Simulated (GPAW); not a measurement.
# GdZn2: which magnetic order is lowest, part 2 of 2

Wanted: the moments of GdZn2 and the energy of each order that was tried.

GPAW 26.7.0; PBE with U = 6 eV on Gd f; plane waves with GPAW's PAW setups, scalar-relativistic.

So far. Step 2 (Run 1 (ferro ++)): After 18 cycles the largest moment stands at 7.06 μB.

### 3. Order 2, typed as antiferro +-

An opposed order shows whether the pairs that it reverses prefer unlike signs.

order2.py

```python
import json
import numpy as np
from ase import Atoms
from ase.parallel import paropen, parprint
from gpaw import GPAW

atoms = Atoms(['Gd', 'Gd', 'Zn', 'Zn', 'Zn', 'Zn'],
    cell=[[-2.23272912, 3.56464633, 3.79564344],
         [2.23272912, -3.56464633, 3.79564344],
         [2.23272912, 3.56464633, -3.79564344]],
    scaled_positions=[[0.21750602, 0.46750602, 0.75],
         [0.78249398, 0.53249398, 0.25],
         [0.38030185, 0.83457014, 0.54573172],
         [0.61969815, 0.16542986, 0.45426828],
         [0.21116158, 0.16542986, 0.04573172],
         [0.78883842, 0.83457014, 0.95426828]],
    pbc=True,
    magmoms=[7.0, -7.0, 0.0, 0.0, 0.0, 0.0])
atoms.calc = GPAW(mode={'name': 'pw', 'ecut': 700},
    xc='PBE',
    kpts={'size': (8, 8, 8), 'gamma': True},
    occupations={'name': 'fermi-dirac', 'width': 0.05},
    convergence={'density': 1e-05, 'energy': 1e-05},
    maxiter=200,
    setups={'Gd': ':f,6.0'},
    symmetry={'tolerance': 1e-4},
    txt='order2.txt')
e = atoms.get_potential_energy(force_consistent=True)
res = {'free_energy': e, 'energy_sigma0': atoms.get_potential_energy(), 'fermi_energy': atoms.calc.get_fermi_level()}
res['moments'] = atoms.get_magnetic_moments().tolist()
res['total'] = atoms.get_magnetic_moment()
parprint('site moments (muB):', np.round(res['moments'], 3))
parprint(f"total moment: {res['total']:.3f} muB")
parprint(f'free energy: {e:.6f} eV')
atoms.calc.write('order2.gpw')
with paropen('results.json', 'w') as f:
    json.dump(res, f)
```

On the command line:

```console
$ OMP_NUM_THREADS=1 mpirun -n 4 gpaw python order2.py > order2.log
```

The log of the run:

```text
site moments (muB): [ 7.019 -7.019 -0.011  0.011  0.011 -0.011]
total moment: 0.000 muB
free energy: -34.330834 eV

--- order2.txt ---
Input parameters:
  mode=PW(ecut=700),
  convergence={'density': 1e-05, 'energy': 1e-05},
  kpts=MonkhorstPack(size=(8, 8, 8), gamma=True),
  maxiter=200,
  occupations=Occupations(name='fermi-dirac', width=0.05),
  setups={'Gd': ':f,6.0'},
  symmetry=Symmetry(tolerance=0.0001),
  xc=XC(name='PBE')

Diagonalizing LCAO Hamiltonian
Converting LCAO to pw mode

        Gd
              Zn

         Zn Zn

       Zn
             Gd

Atoms  # Å, Bohr magnetons
|   | symbol |         x |        y |         z |    initial magnetic moments |
|---|--------|-----------|----------|-----------|-----------------------------|
| 0 |     Gd |  2.232729 | 1.782323 | -0.246671 | ( 0.0000,  0.0000,  7.0000) |
| 1 |     Gd |  0.000000 | 1.782323 |  4.042315 | ( 0.0000,  0.0000, -7.0000) |
| 2 |     Zn |  2.232729 | 0.326035 |  2.539818 | ( 0.0000,  0.0000,  0.0000) |
| 3 |     Zn | -0.000000 | 3.238612 |  1.255826 | ( 0.0000,  0.0000,  0.0000) |
| 4 |     Zn |  0.000000 | 0.326035 |  1.255826 | ( 0.0000,  0.0000,  0.0000) |
| 5 |     Zn |  2.232729 | 3.238612 |  2.539818 | ( 0.0000,  0.0000,  0.0000) |

Unit cell  # Å
| periodic |         x |         y |         z |  lengths |     angles |
|----------|-----------|-----------|-----------|----------|------------|
|      yes | -2.232729 |  3.564646 |  3.795643 | 5.665571 | 133.581881 |
|      yes |  2.232729 | -3.564646 |  3.795643 | 5.665571 | 102.021154 |
|      yes |  2.232729 |  3.564646 | -3.795643 | 5.665571 |  95.873743 |

Number of symmetries: 2

BZ-sampling:
  Number of BZ points: 512
  Number of IBZ points: 150

  Monkhorst-Pack size: [8, 8, 8]
  Monkhorst-Pack shift: [0.0625, 0.0625, 0.0625]

Plane wave coefficients: 5109
Cutoff: 700.0 eV

Spin-components: 2 (collinear spins)
Bands:           55
Projectors:      40
Spin-degeneracy: 1
Datatype:        complex128

Parallelization:
  kpt:    4
  domain: 1
  band:   1

Density:
  Valence electrons: 84.0
  Components: 2
  Grid points: [35 35 35]
  Charge: 0.0  # |e|

Potential:
  Grid points: [35 35 35]

[... setups left out ...]
Reference energy: -808848.454462  # eV

eigensolver:
  PPCG
  Converge bands: occupied
  niter=2

density mixing:
  MSR1-Mixer
  Pratt-step length: 0.05
  Maximum mixing coefficient: 0.75
  Old densities: 10
  SVD Regularization: 0.005
  Good broyden scale: 1.0
  Trust region scale: 1.0
  Backstep threshold: 4.0
  History deletion threshold: 6.0
  Fourier metric: weight=20.0, sigma=0.015

occupation numbers:
  Fermi-Dirac:
    width: 0.0500  # eV

poisson solver:
  ecut: 5600.0  # eV

xc functional:
  name: PBE with 2 nearest neighbor stencil

convergence criteria:
- Maximum integral of absolute [dens]ity change: 1e-05 electrons / valence electron
- Maximum [total energy] change in last 3 cyles: 1e-05 eV / valence electron
- Maximum integral of absolute [eigenst]ate change: 4e-08 eV^2 / valence electron
maximum number of iterations: 200

SCF iterations
|iter     |      energy | eigst |  dens |  magmom |
|---------|-------------|-------|-------|---------|
|iter:   1|       0s |  -43.784664 | +1.26 |       |  +0.0000|
|iter:   2|      74s |  -40.474637 | +0.00 | -1.03 |  -0.0000|
|iter:   3|     151s |  -36.272691 | +0.24 | -1.14 |  +0.0000|
|iter:   4|     225s |  -34.308635 | +0.46 | -1.33 |  +0.0000|
|iter:   5|     302s |  -34.291993 | -0.11 | -1.63 |  +0.0000|
|iter:   6|     381s |  -34.369402 | -0.96 | -1.80 |  -0.0000|
|iter:   7|     461s |  -34.330836 | -1.55 | -2.05 |  +0.0000|
|iter:   8|     540s |  -34.313224 | -1.66 | -2.33 |  +0.0000|
|iter:   9|     620s |  -34.312631 | -2.54 | -2.67 |  +0.0000|
|iter:  10|     699s |  -34.312220 | -2.78 | -2.92 |  +0.0000|
|iter:  11|     778s |  -34.312295c| -3.28 | -3.49 |  -0.0000|
|iter:  12|     862s |  -34.312328c| -3.90 | -4.00 |  +0.0000|
|iter:  13|     946s |  -34.312334c| -4.34 | -4.34 |  -0.0000|
|iter:  14|    1029s |  -34.312336c| -4.74 | -4.62 |  +0.0000|
|iter:  15|    1104s |  -34.312337c| -5.11 | -4.90 |  -0.0000|
|iter:  16|    1163s |  -34.312338c| -5.49 | -5.24c|  +0.0000|
|iter:  17|    1241s |  -34.312338c| -5.83 | -5.47c|  -0.0000|
|iter:  18|    1313s |  -34.312338c| -6.16 | -5.82c|  +0.0000|
|iter:  19|    1389s |  -34.312338c| -6.48 | -5.95c|  -0.0000|
|iter:  20|    1455s |  -34.312338c| -6.80 | -6.24c|  +0.0000|
|iter:  21|    1532s |  -34.312338c| -7.11 | -6.50c|  -0.0000|
|iter:  22|    1586s |  -34.312338c| -7.40c| -6.50c|  +0.0000|

Converged in 22 steps
Energy contributions relative to reference atoms: (reference = -808848.454462)

Energy contributions:
  Kinetic:          64.595576
  Coulomb:         -50.313933
  Zero:             -1.227443
  External:          0.000000
  Xc:              -47.348042
  Entropy:          -0.036992
  Spinorbit:         0.000000
  ----------------------------
  Free energy:     -34.330834
  Extrapolated:    -34.312338

dipole moment: (-0.000001, -0.000001, -0.000001)  # |e|*Ang

Total magnetic moment: (0.000000, 0.000000, 0.000000)

Local magnetic moments
|        x |        y |         z |
|----------|----------|-----------|
| 0.000000 | 0.000000 |  7.018879 |  # Gd   0
| 0.000000 | 0.000000 | -7.018879 |  # Gd   1
| 0.000000 | 0.000000 | -0.010695 |  # Zn   2
| 0.000000 | 0.000000 |  0.010695 |  # Zn   3
| 0.000000 | 0.000000 |  0.010695 |  # Zn   4
| 0.000000 | 0.000000 | -0.010695 |  # Zn   5

Fermi level: 7.905
Eigenvalues  # (at kpt = [0.000, 0.000, 0.000])
| band index |      eig [eV] | occ [0-1] |      eig [eV] | occ [0-1] |
|------------|---------------|-----------|---------------|-----------|
|          0 |       -37.445 |     1.000 |       -37.445 |     1.000 |
|        ... |               |           |               |           |
|         35 |         1.349 |     1.000 |         1.349 |     1.000 |
|         36 |         3.553 |     1.000 |         3.553 |     1.000 |
|         37 |         5.697 |     1.000 |         5.697 |     1.000 |
|         38 |         6.554 |     1.000 |         6.554 |     1.000 |
|         39 |         6.793 |     1.000 |         6.793 |     1.000 |
|         40 |         6.932 |     1.000 |         6.932 |     1.000 |
|         41 |         7.135 |     1.000 |         7.135 |     1.000 |
|         42 |         7.689 |     0.987 |         7.689 |     0.987 |
|         43 |         8.369 |     0.000 |         8.369 |     0.000 |
|         44 |         9.663 |     0.000 |         9.663 |     0.000 |
|         45 |        10.859 |     0.000 |        10.859 |     0.000 |
|         46 |        11.053 |     0.000 |        11.053 |     0.000 |
|         47 |        11.104 |     0.000 |        11.104 |     0.000 |
|         48 |        11.283 |     0.000 |        11.283 |     0.000 |
|         49 |        11.308 |     0.000 |        11.308 |     0.000 |
|         50 |        11.439 |     0.000 |        11.439 |     0.000 |
|        ... |               |           |               |           |
|         54 |        11.962 |     0.000 |        11.962 |     0.000 |

No gap
No difference between direct/indirect transitions
```

The job ended after 28 min (4 MPI ranks of Intel Xeon Platinum 8259CL at 2.50GHz (Skylake/Cascade Lake), shared host; peak memory 2.8 GiB; 1.9 h of CPU time).

Spin moment in the augmentation sphere by atom:

| atom | spin moment in the augmentation sphere (μB) |
| --- | --- |
| Gd1 | 7.02 |
| Gd2 | -7.02 |
| Zn3 | -0.01 |
| Zn4 | 0.01 |
| Zn5 | 0.01 |
| Zn6 | -0.01 |

This step gave:

| Quantity | Value |
| --- | --- |
| magnetization | 0 μB |
| final state | antiferromagnetic |

It lies 16.7 meV a seeded atom over the first start, and its largest moment is 7.02 μB against 7.06 μB.

### 4. Run 3 (no spin polarisation)

A run without seeds gives the energy of the state without moments.

nospin.py is the script of step 3 with these lines changed:

```diff
@@ -16,4 +16,3 @@
          [0.78883842, 0.83457014, 0.95426828]],
-    pbc=True,
-    magmoms=[7.0, -7.0, 0.0, 0.0, 0.0, 0.0])
+    pbc=True)
 atoms.calc = GPAW(mode={'name': 'pw', 'ecut': 700},
@@ -26,11 +25,7 @@
     symmetry={'tolerance': 1e-4},
-    txt='order2.txt')
+    txt='nospin.txt')
 e = atoms.get_potential_energy(force_consistent=True)
 res = {'free_energy': e, 'energy_sigma0': atoms.get_potential_energy(), 'fermi_energy': atoms.calc.get_fermi_level()}
-res['moments'] = atoms.get_magnetic_moments().tolist()
-res['total'] = atoms.get_magnetic_moment()
-parprint('site moments (muB):', np.round(res['moments'], 3))
-parprint(f"total moment: {res['total']:.3f} muB")
 parprint(f'free energy: {e:.6f} eV')
-atoms.calc.write('order2.gpw')
+atoms.calc.write('nospin.gpw')
 with paropen('results.json', 'w') as f:
```

On the command line:

```console
$ OMP_NUM_THREADS=1 mpirun -n 4 gpaw python nospin.py > nospin.log
```

The log of the run:

```text
free energy: -11.393404 eV

--- nospin.txt ---
Input parameters:
  mode=PW(ecut=700),
  convergence={'density': 1e-05, 'energy': 1e-05},
  kpts=MonkhorstPack(size=(8, 8, 8), gamma=True),
  maxiter=200,
  occupations=Occupations(name='fermi-dirac', width=0.05),
  setups={'Gd': ':f,6.0'},
  symmetry=Symmetry(tolerance=0.0001),
  xc=XC(name='PBE')

Diagonalizing LCAO Hamiltonian
Converting LCAO to pw mode

        Gd
[...]
|        ... |               |           |
|         35 |         6.807 |     2.000 |
|         36 |         6.809 |     2.000 |
|         37 |         6.837 |     2.000 |
|         38 |         6.854 |     2.000 |
[...]
|         48 |        11.317 |     0.000 |
|         49 |        11.323 |     0.000 |
|         50 |        11.361 |     0.000 |
|        ... |               |           |
|         54 |        12.811 |     0.000 |

No gap
No difference between direct/indirect transitions

[key lines of the parts left out:]
Free energy:     -11.393404
Converged in 36 steps
dipole moment: (-0.000001, -0.000001, -0.000001)  # |e|*Ang
Fermi level: 7.756
```

It took 26 min on 4 MPI ranks; peak memory 1.9 GiB; 1.8 h of CPU time.

Numbers from this step:

* final state: non-magnetic (no spin polarisation)

It lies 11485 meV a seeded atom over the first start.

### 5. The states side by side

These are free energies at a smearing of 0.05 eV, so its entropy term is in the differences. They are divided by the number of seeded atoms, so that cells of unlike size compare.

Orders:

| start | final state | typed order kept | energy over the lowest (meV a seeded atom) | largest site moment (μB) | net moment (μB a primitive cell) | mesh matched | CPU time (s) |
| --- | --- | --- | --- | --- | --- | --- | --- |
| ferro ++ | ferromagnetic | yes | 0 | 7.06 | 15.23 | yes | 5450 |
| antiferro +- | antiferromagnetic | yes | 16.74 | 7.019 | 0 | yes | 6792 |
| no spin polarisation | non-magnetic | - | 11486 | 0 | 0 | yes | 6323 |

### 6. What came out

```
lowest state found                      : ferromagnetic (typed ferro ++)
largest site moment                     : 7.06 μB
next state                              : antiferromagnetic, 16.7 meV a seeded atom higher
run without spin seeds, over the lowest : 11486 meV a seeded atom
```

The lowest state found is ferromagnetic, reached from the start ferro ++, with moments up to 7.06 μB. The next state costs 17 meV a seeded atom. Under a U a spinless open shell is left with part-filled orbitals, which the U penalises, so its energy is no clean measure of what the moments gain. This is the lowest of 3 finished starts, no proof of the ground state. The f shell is half filled, so the spin-only picture is fair.

[Logs and program files are shortened in this print: banners, set-up blocks, solver, clock and traceback lines can be left out without a mark of their own.]

[Logs are printed without paths, hosts, clocks, repeated set-up lines and the standing remarks that a program may print on its own settings, such as how far it seeks lower states.]

[Hosts, paths, dates, database ids (printed as entryN), source tags and the programs' standing remarks are cut or masked in the printed files.]

[Where a cell is said to come from a database of computed structures, the database is the Materials Project.]
